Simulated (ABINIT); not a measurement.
# Beyond one shot: SnS2 (Berndtite-2T)

Aim: iterate the self-energy on SnS2 (Berndtite-2T) and follow the gap from cycle to cycle.

Main program and level: ABINIT 10.8.3; LDA and many-body steps on it, plane waves.

The database entry behind the starting cell differs from later determinations by our own check (c about 0.5 % short), so it need not match the best structure at ambient conditions.

## (1) Set-up

The structure is trigonal, space group P-3m1 (No. 164). The conventional cell has a = 3.639 Å, b = 3.639 Å, c = 5.868 Å, α = 90.00°, β = 90.00°, γ = 120.00°. Nearest to Sn lie 6 S at 2.56 Å. S has 3 Sn at 2.56 Å nearest. Farther neighbours and most contacts between anions are not listed.

As a file:

```cif
data_structure
_symmetry_space_group_name_H-M 'P-3m1'
_symmetry_Int_Tables_number 164
_cell_length_a 3.6390
_cell_length_b 3.6390
_cell_length_c 5.8680
_cell_angle_alpha 90.000
_cell_angle_beta 90.000
_cell_angle_gamma 120.000
_cell_volume 67.30
loop_
_atom_site_label
_atom_site_type_symbol
_atom_site_symmetry_multiplicity
_atom_site_Wyckoff_symbol
_atom_site_fract_x
_atom_site_fract_y
_atom_site_fract_z
_atom_site_occupancy
Sn1 Sn 1 a 0.00000 0.00000 0.00000 1
S1 S 2 d 0.33333 0.66667 0.25000 1
```

The cell and positions come from the Crystallography Open Database and are kept as given unless a step says otherwise.

## (2) Empty states on the mesh, 3×3×2 mesh, 242 bands

This step: ABINIT 10.8.3; DFT, LDA, plane waves, norm-conserving pseudopotentials.

The sums over transitions need many empty states on a uniform mesh; this step solves for them.

Contents of run.abi:

```
acell 3*1.0 Angstrom
rprim 
  3.639000000016 -0.000000000004 0.000000000000
  -1.819500000005 3.151466444388 0.000000000000
  0.000000000000 0.000000000000 5.868000000000
ntypat 2
znucl 50 16
natom 3
typat 1 2 2
xred 
  0.000000000000 0.000000000000 0.000000000000
  0.333333333333 0.666666666667 0.250000000000
  0.666666666667 0.333333333333 0.750000000000
pp_dirpath "pseudos"
pseudos "Sn.upf, S.upf"
ecut 38
ngkpt 3 3 2
nshiftk 1
shiftk 0 0 0
kptopt 1
chksymbreak 0
iscf -2
irdden 1
istwfk *1
nband 242
nbdbuf 22
tolwfr 1e-09
nstep 60
prtvol 0
indata_prefix "in"
outdata_prefix "out"
tmpdata_prefix "tmp"
```

Run with:

```
$ OMP_NUM_THREADS=1 mpirun -n 4 abinit run.abi > log
```

Numbers of over 12 decimals in the logs are rounded to 6 here.

Log:

```text
.Version 10.8.3 of ABINIT. v10.8.2 released Aug 2026.

 Symmetries : space group P-3 m 1 (#164); Bravais hP (primitive hexag.)
[... echo of the input left out ...]
== DATASET  1 ==================================================================
-   mpi_nproc: 4, omp_nthreads: 1 (-1 if OMP is not activated)

--- !DatasetInfo
iteration_state: {dtset: 1, }
dimensions: {natom: 3, nkpt: 6, mband: 242, nsppol: 1, nspinor: 1, nspden: 1, mpw: 5155, }
cutoff_energies: {ecut:  38.0, pawecutdg:  -1.0, }
[...]
4.32717    4.32717    4.35005    4.35005    4.35071    4.35079    4.36029    4.36029
   4.36502    4.38084    4.40870    4.40870    4.41266    4.41268    4.43955    4.44769
   4.44807    4.49015
 prteigrs : prtvol=0 or 1, do not print more k-points.

== END DATASET(S) ==============================================================
================================================================================

 -outvars: echo values of variables after computation  --------
            nband         242
             nkpt           6
          spgroup         164
 [... the other variables as echoed above ...]

 Calculation completed.
```

The job ended after 84 s (4 MPI ranks of Arm Neoverse V2, shared host; peak memory 0.43 GiB).

This step gave:

* gap: 1.718 eV
* k of the valence top: 0, 0, 0
* k of the conduction bottom: 0, 0, 0
* least direct gap: 1.718 eV
* k points computed: 6
* lowest point of the top converged band, above the valence top: 110.1329 eV

On this mesh the gap is 1.718 eV.

The density comes from a self-consistent run that is not shown.

## (3) Screening, 3×3×2 mesh, 220 bands, screening to 179.6 eV

The RPA dielectric matrix is built and inverted for each q.

This step: RPA screening on LDA, plane waves, norm-conserving pseudopotentials.

Changes to run.abi since step 2:

```diff
@@ -21,10 +21,11 @@
 chksymbreak 0
-iscf -2
-irdden 1
 istwfk *1
-nband 242
-nbdbuf 22
-tolwfr 1e-09
-nstep 60
-prtvol 0
+occopt 1
+irdwfk 1
+optdriver 3
+nband 220
+ecuteps 6.6
+inclvkb 2
+awtr 1
+symchi 1
 indata_prefix "in"
```

Log:

```text
.Version 10.8.3 of ABINIT. v10.8.2 released Aug 2026.

 Symmetries : space group P-3 m 1 (#164); Bravais hP (primitive hexag.)
[... echo of the input left out ...]
== DATASET  1 ==================================================================
-   mpi_nproc: 4, omp_nthreads: 1 (-1 if OMP is not activated)

--- !DatasetInfo
iteration_state: {dtset: 1, }
dimensions: {natom: 3, nkpt: 6, mband: 220, nsppol: 1, nspinor: 1, nspden: 1, mpw: 5155, }
cutoff_energies: {ecut:  38.0, pawecutdg:  -1.0, }
electrons: {nelect:   3.40000000E+01, charge:   0.00000000E+00, occopt:   1.00000000E+00, tsmear:   1.00000000E-02, }

 SCREENING: Calculation of the susceptibility and dielectric matrices

 Based on a program developped by R.W. Godby, V. Olevano, G. Onida, and L. Reining.
 Incorporated in ABINIT by V. Olevano, G.-M. Rignanese, and M. Torrent.
.Using double precision arithmetic ; gwpc =  8

[... cell and pseudopotentials left out ...]
--------------------------------------------------------------------------------

 ==== K-mesh for the wavefunctions ====
 Number of points in the irreducible wedge :     6
[... list of points left out ...]
 Together with 12 symmetry operations and time-reversal symmetry
 yields    18 points in the full Brillouin Zone.

 ==== Q-mesh for the screening function ====
 Number of points in the irreducible wedge :     6
[... list of points left out ...]
 Together with 12 symmetry operations and time-reversal symmetry
 yields    18 points in the full Brillouin Zone.

 setmesh: FFT mesh size selected  =    24x   24x   45
          total number of points  =        25920

 vcoul_init : cutoff-mode = AUXILIARY_FUNCTION
 q-points for optical limit:   1
     1)      0.000010    0.000020    0.000030

- screening: taking advantage of time-reversal symmetry
- Maximum band index for partially occupied states nbvw = 17
- Remaining bands to be divided among processors   nbcw = 203
- Number of bands treated by each node ~50

 Number of electrons calculated from density =   34.0000; Expected =   34.0000
 average of density, n =  0.074868
 r_s =    1.4719
 omega_plasma =   26.3939 [eV]

 calculating chi0 at frequencies [eV] :
  1    0.000000E+00    0.000000E+00
  2    0.000000E+00    2.639395E+01

--------------------------------------------------------------------------------
  q-point number  1        q = ( 0.000000, 0.000000, 0.000000) [r.l.u.]
--------------------------------------------------------------------------------
[... chi0 elements left out ...]
 For q-point:  0.000010 0.000020 0.000030
  dielectric constant =  12.7719
  dielectric constant without local fields =  14.7467

  Average fulfillment of the sum rule on Im[epsilon] for q-point    1 :     77.88  [%]
[... wings left out ...]
  q-point number  2        q = ( 0.333333, 0.000000, 0.000000) [r.l.u.]
--------------------------------------------------------------------------------
[... chi0 elements left out ...]
  Average fulfillment of the sum rule on Im[epsilon] for q-point    2 :     81.26  [%]

 [... 4 further q-points ...]
```

It took 40 s on 4 MPI ranks; peak memory 1.1 GiB; 2.7 min of CPU time.

This step gave:

```yaml
eps_infinity_with_local_fields_on_this_mesh_along_the_program_s_q_direction: 12.77
the_same_without_local_fields: 14.75
plasma_frequency: 26.39 eV
plane_waves_in_the_screening_matrix: 373
```

Local fields lower ε∞ by 13 %. On a Γ-centred mesh this coarse the value itself is usually too large, while a short band sum pulls it down.

## (4) G0W0

The self-energy is evaluated for the states that the input lists, and the levels follow from it, in one-shot runs by the linearised quasiparticle equation.

This step: G0W0 on LDA, plane waves, norm-conserving pseudopotentials.

Changes to run.abi since step 3:

```diff
@@ -24,8 +24,17 @@
 irdwfk 1
-optdriver 3
+optdriver 4
 nband 220
+gwcalctyp 0
+ecutsigx 38
+symsigma 1
+nkptgw 2
+kptgw 
+  0.0000000000 0.0000000000 0.0000000000
+  0.0000000000 0.0000000000 0.5000000000
+bdgw 
+  15 19
+  16 19
 ecuteps 6.6
-inclvkb 2
-awtr 1
-symchi 1
+irdscr 1
+ppmodel 1
 indata_prefix "in"
```

Log:

```text
.Version 10.8.3 of ABINIT. v10.8.2 released Aug 2026.

 Symmetries : space group P-3 m 1 (#164); Bravais hP (primitive hexag.)
[... echo of the input left out ...]
== DATASET  1 ==================================================================
-   mpi_nproc: 4, omp_nthreads: 1 (-1 if OMP is not activated)

--- !DatasetInfo
iteration_state: {dtset: 1, }
dimensions: {natom: 3, nkpt: 6, mband: 220, nsppol: 1, nspinor: 1, nspden: 1, mpw: 5155, }
cutoff_energies: {ecut:  38.0, pawecutdg:  -1.0, }
electrons: {nelect:   3.40000000E+01, charge:   0.00000000E+00, occopt:   1.00000000E+00, tsmear:   1.00000000E-02, }

 SIGMA: Calculation of the GW corrections

 Based on a program developped by R.W. Godby, V. Olevano, G. Onida, and L. Reining.
 Incorporated in ABINIT by V. Olevano, G.-M. Rignanese, and M. Torrent.
.Using double precision arithmetic ; gwpc =  8

[... cell and pseudopotentials left out ...]
--------------------------------------------------------------------------------

 ==== K-mesh for the wavefunctions ====
 Number of points in the irreducible wedge :     6
[... list of points left out ...]
 Together with 12 symmetry operations and time-reversal symmetry
 yields    18 points in the full Brillouin Zone.

 ==== Q-mesh for screening function ====
 Number of points in the irreducible wedge :     6
[... list of points left out ...]
 Together with 12 symmetry operations and time-reversal symmetry
 yields    18 points in the full Brillouin Zone.

 vcoul_init : cutoff-mode = AUXILIARY_FUNCTION
 q-points for optical limit:   1
     1)      0.000010    0.000020    0.000030
 setmesh: FFT mesh size selected  =    36x   36x   64
          total number of points  =        82944

 Number of electrons calculated from density =   34.0000; Expected =   34.0000
 average of density, n =  0.074868
 r_s =    1.4719
 omega_plasma =   26.3939 [eV]

 === KS Band Gaps ===
  >>>> For spin  1
   Minimum direct gap =   1.7180 [eV], located at k-point      :   0.0000  0.0000  0.0000
   Fundamental gap    =   1.7180 [eV], Top of valence bands at :   0.0000  0.0000  0.0000
                                       Bottom of conduction at :   0.0000  0.0000  0.0000
 SIGMA fundamental parameters:
 PLASMON POLE MODEL  1
 number of plane-waves for SigmaX                 5155
 number of plane-waves for SigmaC and W            373
 number of plane-waves for wavefunctions          5155
 number of bands                                   220
 number of independent spin polarizations            1
 number of spinorial components                      1
 number of k-points in IBZ                           6
 number of q-points in IBZ                           6
 number of symmetry operations                      12
 number of k-points in BZ                           18
 number of q-points in BZ                           18
 number of frequencies for dSigma/dE                 9
 frequency step for dSigma/dE [eV]                0.25
 number of omega for Sigma on real axis              0
 max omega for Sigma on real axis  [eV]           0.00
 zcut for avoiding poles [eV]                     0.10

 EPSILON^-1 parameters (SCR file):
 dimension of the eps^-1 matrix on file            373
 dimension of the eps^-1 matrix used               373
 number of plane-waves for wavefunctions          5155
 number of bands                                   220
 number of q-points in IBZ                           6
 number of frequencies                               2
 number of real frequencies                          1
 number of imag frequencies                          1

 matrix elements of self-energy operator (all in [eV])

 Perturbative Calculation

--- !SelfEnergy_ee
iteration_state: {dtset: 1, }
kpoint     : [   0.000,    0.000,    0.000, ]
spin       : 1
KS_gap     :    1.718
QP_gap     :    2.855
Delta_QP_KS:    1.137
data: !SigmaeeData |
     Band     E0 <VxcDFT>   SigX SigC(E0)      Z dSigC/dE  Sig(E)    E-E0       E
       15   4.298 -13.575 -16.272   1.907   0.768  -0.303 -14.181  -0.606   3.692
       16   4.298 -13.575 -16.272   1.907   0.768  -0.303 -14.181  -0.606   3.692
       17   4.679 -13.408 -16.030   1.787   0.769  -0.300 -14.050  -0.643   4.036
       18   6.397 -13.337  -8.914  -3.801   0.794  -0.259 -12.843   0.494   6.891
       19   8.122 -11.336  -6.319  -4.376   0.805  -0.242 -10.820   0.516   8.638

--- !SelfEnergy_ee
iteration_state: {dtset: 1, }
kpoint     : [   0.000,    0.000,    0.500, ]
spin       : 1
KS_gap     :    3.188
QP_gap     :    4.295
Delta_QP_KS:    1.108
data: !SigmaeeData |
     Band     E0 <VxcDFT>   SigX SigC(E0)      Z dSigC/dE  Sig(E)    E-E0       E
       16   4.442 -13.691 -16.347   1.867   0.768  -0.302 -14.297  -0.606   3.836
       17   4.442 -13.691 -16.347   1.867   0.768  -0.302 -14.297  -0.606   3.836
       18   7.629 -14.064  -9.461  -3.964   0.785  -0.273 -13.562   0.502   8.131
       19   8.197 -11.561  -6.500  -4.402   0.805  -0.243 -11.030   0.531   8.728

== END DATASET(S) ==============================================================
================================================================================

 -outvars: echo values of variables after computation  --------
           etotal      0.0000000000E+00
            nband         220
             nkpt           6
          spgroup         164
 [... the other variables as echoed above ...]

 Calculation completed.
```

Wall time 18 s (4 MPI ranks); peak memory 1.1 GiB; 73 s of CPU time.

Numbers from this step:

```yaml
g0w0_gap_on_the_points_computed: 2.855 eV
starting_gap_on_the_mesh: 1.718 eV
k_of_the_valence_top: 0, 0, 0
k_of_the_conduction_bottom: 0, 0, 0
z_at_the_valence_top: 0.769
z_at_the_conduction_bottom: 0.794
least_direct_g0w0_gap_on_the_computed_points: 2.855 eV
```

The gap on the mesh goes from 1.72 eV to 2.86 eV, a correction of +1.14 eV.

## (5) evGW0, cycle 1

This step: evGW0 on LDA, plane waves, norm-conserving pseudopotentials.

Changes to run.abi since step 4:

```diff
@@ -26,12 +26,20 @@
 nband 220
-gwcalctyp 0
+gwcalctyp 10
 ecutsigx 38
 symsigma 1
-nkptgw 2
+nkptgw 6
 kptgw 
   0.0000000000 0.0000000000 0.0000000000
+  0.3333333333 0.0000000000 0.0000000000
+  0.3333333333 0.3333333333 0.0000000000
   0.0000000000 0.0000000000 0.5000000000
+  0.3333333333 0.0000000000 0.5000000000
+  0.3333333333 0.3333333333 0.5000000000
 bdgw 
-  15 19
-  16 19
+  12 21
+  12 21
+  12 21
+  12 21
+  12 21
+  12 21
 ecuteps 6.6
```

Log:

```text
.Version 10.8.3 of ABINIT. v10.8.2 released Aug 2026.

 Symmetries : space group P-3 m 1 (#164); Bravais hP (primitive hexag.)
[... echo of the input left out ...]
== DATASET  1 ==================================================================
-   mpi_nproc: 4, omp_nthreads: 1 (-1 if OMP is not activated)

--- !DatasetInfo
iteration_state: {dtset: 1, }
dimensions: {natom: 3, nkpt: 6, mband: 220, nsppol: 1, nspinor: 1, nspden: 1, mpw: 5155, }
cutoff_energies: {ecut:  38.0, pawecutdg:  -1.0, }
electrons: {nelect:   3.40000000E+01, charge:   0.00000000E+00, occopt:   1.00000000E+00, tsmear:   1.00000000E-02, }

 SIGMA: Calculation of the GW corrections

 Based on a program developped by R.W. Godby, V. Olevano, G. Onida, and L. Reining.
 Incorporated in ABINIT by V. Olevano, G.-M. Rignanese, and M. Torrent.
.Using double precision arithmetic ; gwpc =  8

[... cell and pseudopotentials left out ...]
--------------------------------------------------------------------------------

 ==== K-mesh for the wavefunctions ====
 Number of points in the irreducible wedge :     6
[... list of points left out ...]
 Together with 12 symmetry operations and time-reversal symmetry
 yields    18 points in the full Brillouin Zone.

 ==== Q-mesh for screening function ====
 Number of points in the irreducible wedge :     6
[... list of points left out ...]
 Together with 12 symmetry operations and time-reversal symmetry
 yields    18 points in the full Brillouin Zone.

 vcoul_init : cutoff-mode = AUXILIARY_FUNCTION
 q-points for optical limit:   1
     1)      0.000010    0.000020    0.000030
 setmesh: FFT mesh size selected  =    36x   36x   64
          total number of points  =        82944

 Number of electrons calculated from density =   34.0000; Expected =   34.0000
[...]
KS_gap     :    2.279
QP_gap     :    3.328
Delta_QP_KS:    1.049
data: !SigmaeeData |
     Band     E_DFT   <VxcDFT>   E(N-1)  <Hhartree>   SigX  SigC[E(N-1)]    Z     dSigC/dE  Sig[E(N)]  DeltaE  E(N)_pert E(N)_diago
[...]
--- !SelfEnergy_ee
iteration_state: {dtset: 1, }
kpoint     : [   0.333,    0.333,    0.500, ]
spin       : 1
KS_gap     :    3.307
QP_gap     :    4.389
Delta_QP_KS:    1.082
data: !SigmaeeData |
     Band     E_DFT   <VxcDFT>   E(N-1)  <Hhartree>   SigX  SigC[E(N-1)]    Z     dSigC/dE  Sig[E(N)]  DeltaE  E(N)_pert E(N)_diago
[...]
20     9.846   -11.348     9.846    21.194    -6.382    -4.430     0.801    -0.249   -10.919     0.429    10.275    10.382
       21    11.570   -12.190    11.570    23.760    -6.504    -4.976     0.785    -0.274   -11.632     0.558    12.128    12.281

 New Fermi energy :        1.984134E-01 Ha ,    5.399103E+00 eV

 === QP Band Gaps ===
  >>>> For spin  1
   Minimum direct gap =   3.1757 [eV], located at k-point      :   0.0000  0.0000  0.0000
   Fundamental gap    =   3.1109 [eV], Top of valence bands at :   0.0000  0.0000  0.0000
                                       Bottom of conduction at :   0.3333  0.0000  0.5000

 writing QP data on file : out_QPS

 Convergence of QP corrections
 >>>>> For spin  1 <<<<<
.  kptgw no:  1; Maximum DeltaE = ( -13.924   0.000) for band index:  6
.  kptgw no:  2; Maximum DeltaE = (  -0.606  -0.000) for band index:  6
.  kptgw no:  3; Maximum DeltaE = (  -0.611  -0.000) for band index:  6
.  kptgw no:  4; Maximum DeltaE = (  -0.320   0.004) for band index:  2
.  kptgw no:  5; Maximum DeltaE = (  -0.606   0.000) for band index:  6
.  kptgw no:  6; Maximum DeltaE = (  -0.615   0.000) for band index:  6

== END DATASET(S) ==============================================================
================================================================================

 -outvars: echo values of variables after computation  --------
           etotal      0.0000000000E+00
            nband         220
             nkpt           6
          spgroup         164
 [... the other variables as echoed above ...]

 Calculation completed.
```

The job ended after 2.6 min (4 MPI ranks; peak memory 1.3 GiB; 10 min of CPU time).

Numbers from this step:

| Property | Result |
| --- | --- |
| quasiparticle gap on the mesh | 3.111 eV |
| gap of the density functional on the mesh | 1.718 eV |
| k of the valence top | 0, 0, 0 |
| k of the conduction bottom | 0.3333, 0, 0.5 |
| Z at the valence top | 0.769 |
| Z at the conduction bottom | 0.792 |
| least direct quasiparticle gap on the computed points | 3.175 eV |

Against G0W0 in ABINIT (3×3×2 mesh, 220 bands, screening to 179.6 eV, Godby-Needs plasmon pole), the gap moves by +0.256 eV. This first cycle still uses the starting levels; it takes the full correction, at all points of the mesh, and its linearised value is 2.805 eV, which differs from the one-shot value, so the two runs differ in points or set-up as well.

## (6) evGW0, cycle 2

The corrected levels of the last cycle go back in.

Changes to run.abi since step 5:

```diff
@@ -47,2 +47,3 @@
 ppmodel 1
+irdqps 1
 indata_prefix "in"
```

Log:

```text
.Version 10.8.3 of ABINIT. v10.8.2 released Aug 2026.

 Symmetries : space group P-3 m 1 (#164); Bravais hP (primitive hexag.)
[... echo of the input left out ...]
== DATASET  1 ==================================================================
-   mpi_nproc: 4, omp_nthreads: 1 (-1 if OMP is not activated)

--- !DatasetInfo
iteration_state: {dtset: 1, }
dimensions: {natom: 3, nkpt: 6, mband: 220, nsppol: 1, nspinor: 1, nspden: 1, mpw: 5155, }
cutoff_energies: {ecut:  38.0, pawecutdg:  -1.0, }
[...]
.  kptgw no:  4; Maximum DeltaE = (   0.072   0.000) for band index:  7
.  kptgw no:  5; Maximum DeltaE = (  -0.085  -0.001) for band index: 10
.  kptgw no:  6; Maximum DeltaE = (  -0.085  -0.001) for band index:  1

== END DATASET(S) ==============================================================
================================================================================

 -outvars: echo values of variables after computation  --------
           etotal      0.0000000000E+00
            nband         220
             nkpt           6
          spgroup         164
 [... the other variables as echoed above ...]

 Calculation completed.
```

Run time: 2.6 min. Hardware: 4 MPI ranks; peak memory 1.3 GiB.

Numbers from this step:

```yaml
quasiparticle_gap_on_the_mesh: 2.909 eV
gap_of_the_density_functional_on_the_mesh: 1.718 eV
k_of_the_valence_top: 0, 0, 0
k_of_the_conduction_bottom: 0.3333, 0, 0.5
least_direct_quasiparticle_gap_on_the_computed_points: 2.969 eV
```

Against the cycle before, the gap moves by −0.202 eV.

[end of part 1 of 3]

[Paths, hosts, dates, memory and timing lines, banners, echoed tables and standing remarks are left out of the program output.]

[Logs are printed without paths, hosts, clocks, repeated set-up lines and the standing remarks that a program may print on its own settings, such as how far it seeks lower states.]

[Runs of the session that timed out or met a known fault of the program may be left out.]

[Hosts, paths, dates, database ids (printed as entryN), source tags and the programs' standing remarks are cut or masked in the printed files.]

[G0W0 gaps are taken among the corrected bands and points alone; a level outside them can change the order at an edge.]

[Where the unnamed code stands beside ABINIT at settings called matched, ABINIT's density can come from a denser mesh and the files from another edition; pairs whose starting gaps differed by over 0.03 eV were left out, so agreement reads better than it is.]
